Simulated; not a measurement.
**TlBr (Pm-3m): least direct gap against volume**

The cell of TlBr (Pm-3m) is scaled evenly and the response computed anew at each volume, on one mesh.

Cell: a, b, c = 3.980, 3.980, 3.980 Å (primitive vectors), 2 atoms.

Method: PBEsol, independent particles, k-mesh 6×6×6 with interpolation inside its cells, Gaussian parameter 0.1 eV.

Launch of the response step: `dft run input.yaml --threads 4 --pin off --max-ram 8192MiB --backend cpu --events-out ev --progress --plain --runs-dir out`. The series took 30 s in all, on 4 threads of Intel(R) Xeon(R) Processor @ 2.70GHz, on a shared host.

```tsv
V/V₀	V (Å³, primitive cell)	least direct gap (eV)
0.94	59.26	1.551
0.96	60.52	1.613
0.98	61.78	1.673
1.00	63.04	1.729
1.02	64.31	1.782
1.04	65.57	1.832
1.06	66.83	?
```

For small changes the quantity should be close to linear in ln V.

Working, on the rows shown:

| x = ln(V/V₀) | y = least direct gap |
| --- | --- |
| -0.0618754 | 1.551 |
| -0.040822 | 1.613 |
| -0.0202027 | 1.673 |
| 0 | 1.729 |
| 0.0198026 | 1.782 |
| 0.0392207 | 1.832 |

Means: x̄ = -0.010646, ȳ = 1.6967. Σ(x − x̄)(y − ȳ) = 0.0199, Σ(x − x̄)² = 0.007154. Slope = 0.0199 / 0.007154 = 2.782; intercept = ȳ − slope · x̄ = 1.7263. The line misses the rows shown by at most 0.0034 eV.

Fill in the last column of the withheld row.

At x = 0.058269 the line gives y = 1.8884 eV. The run gave 1.880 eV, so the extrapolation is off by 0.0084 eV, 3 % of the range in the table.

Between the rows on either side of x = 0 the slope is (1.782 − 1.673) / (0.019803 − (-0.020203)) = 2.725. That is a volume deformation potential of 2.7 eV: the least direct gap on this mesh narrows by 27 meV for each per cent of compression. Spin-orbit coupling is left out.

[Logs are printed without paths, hosts, clocks, repeated set-up lines and the standing remarks that a program may print on its own settings, such as how far it seeks lower states.]
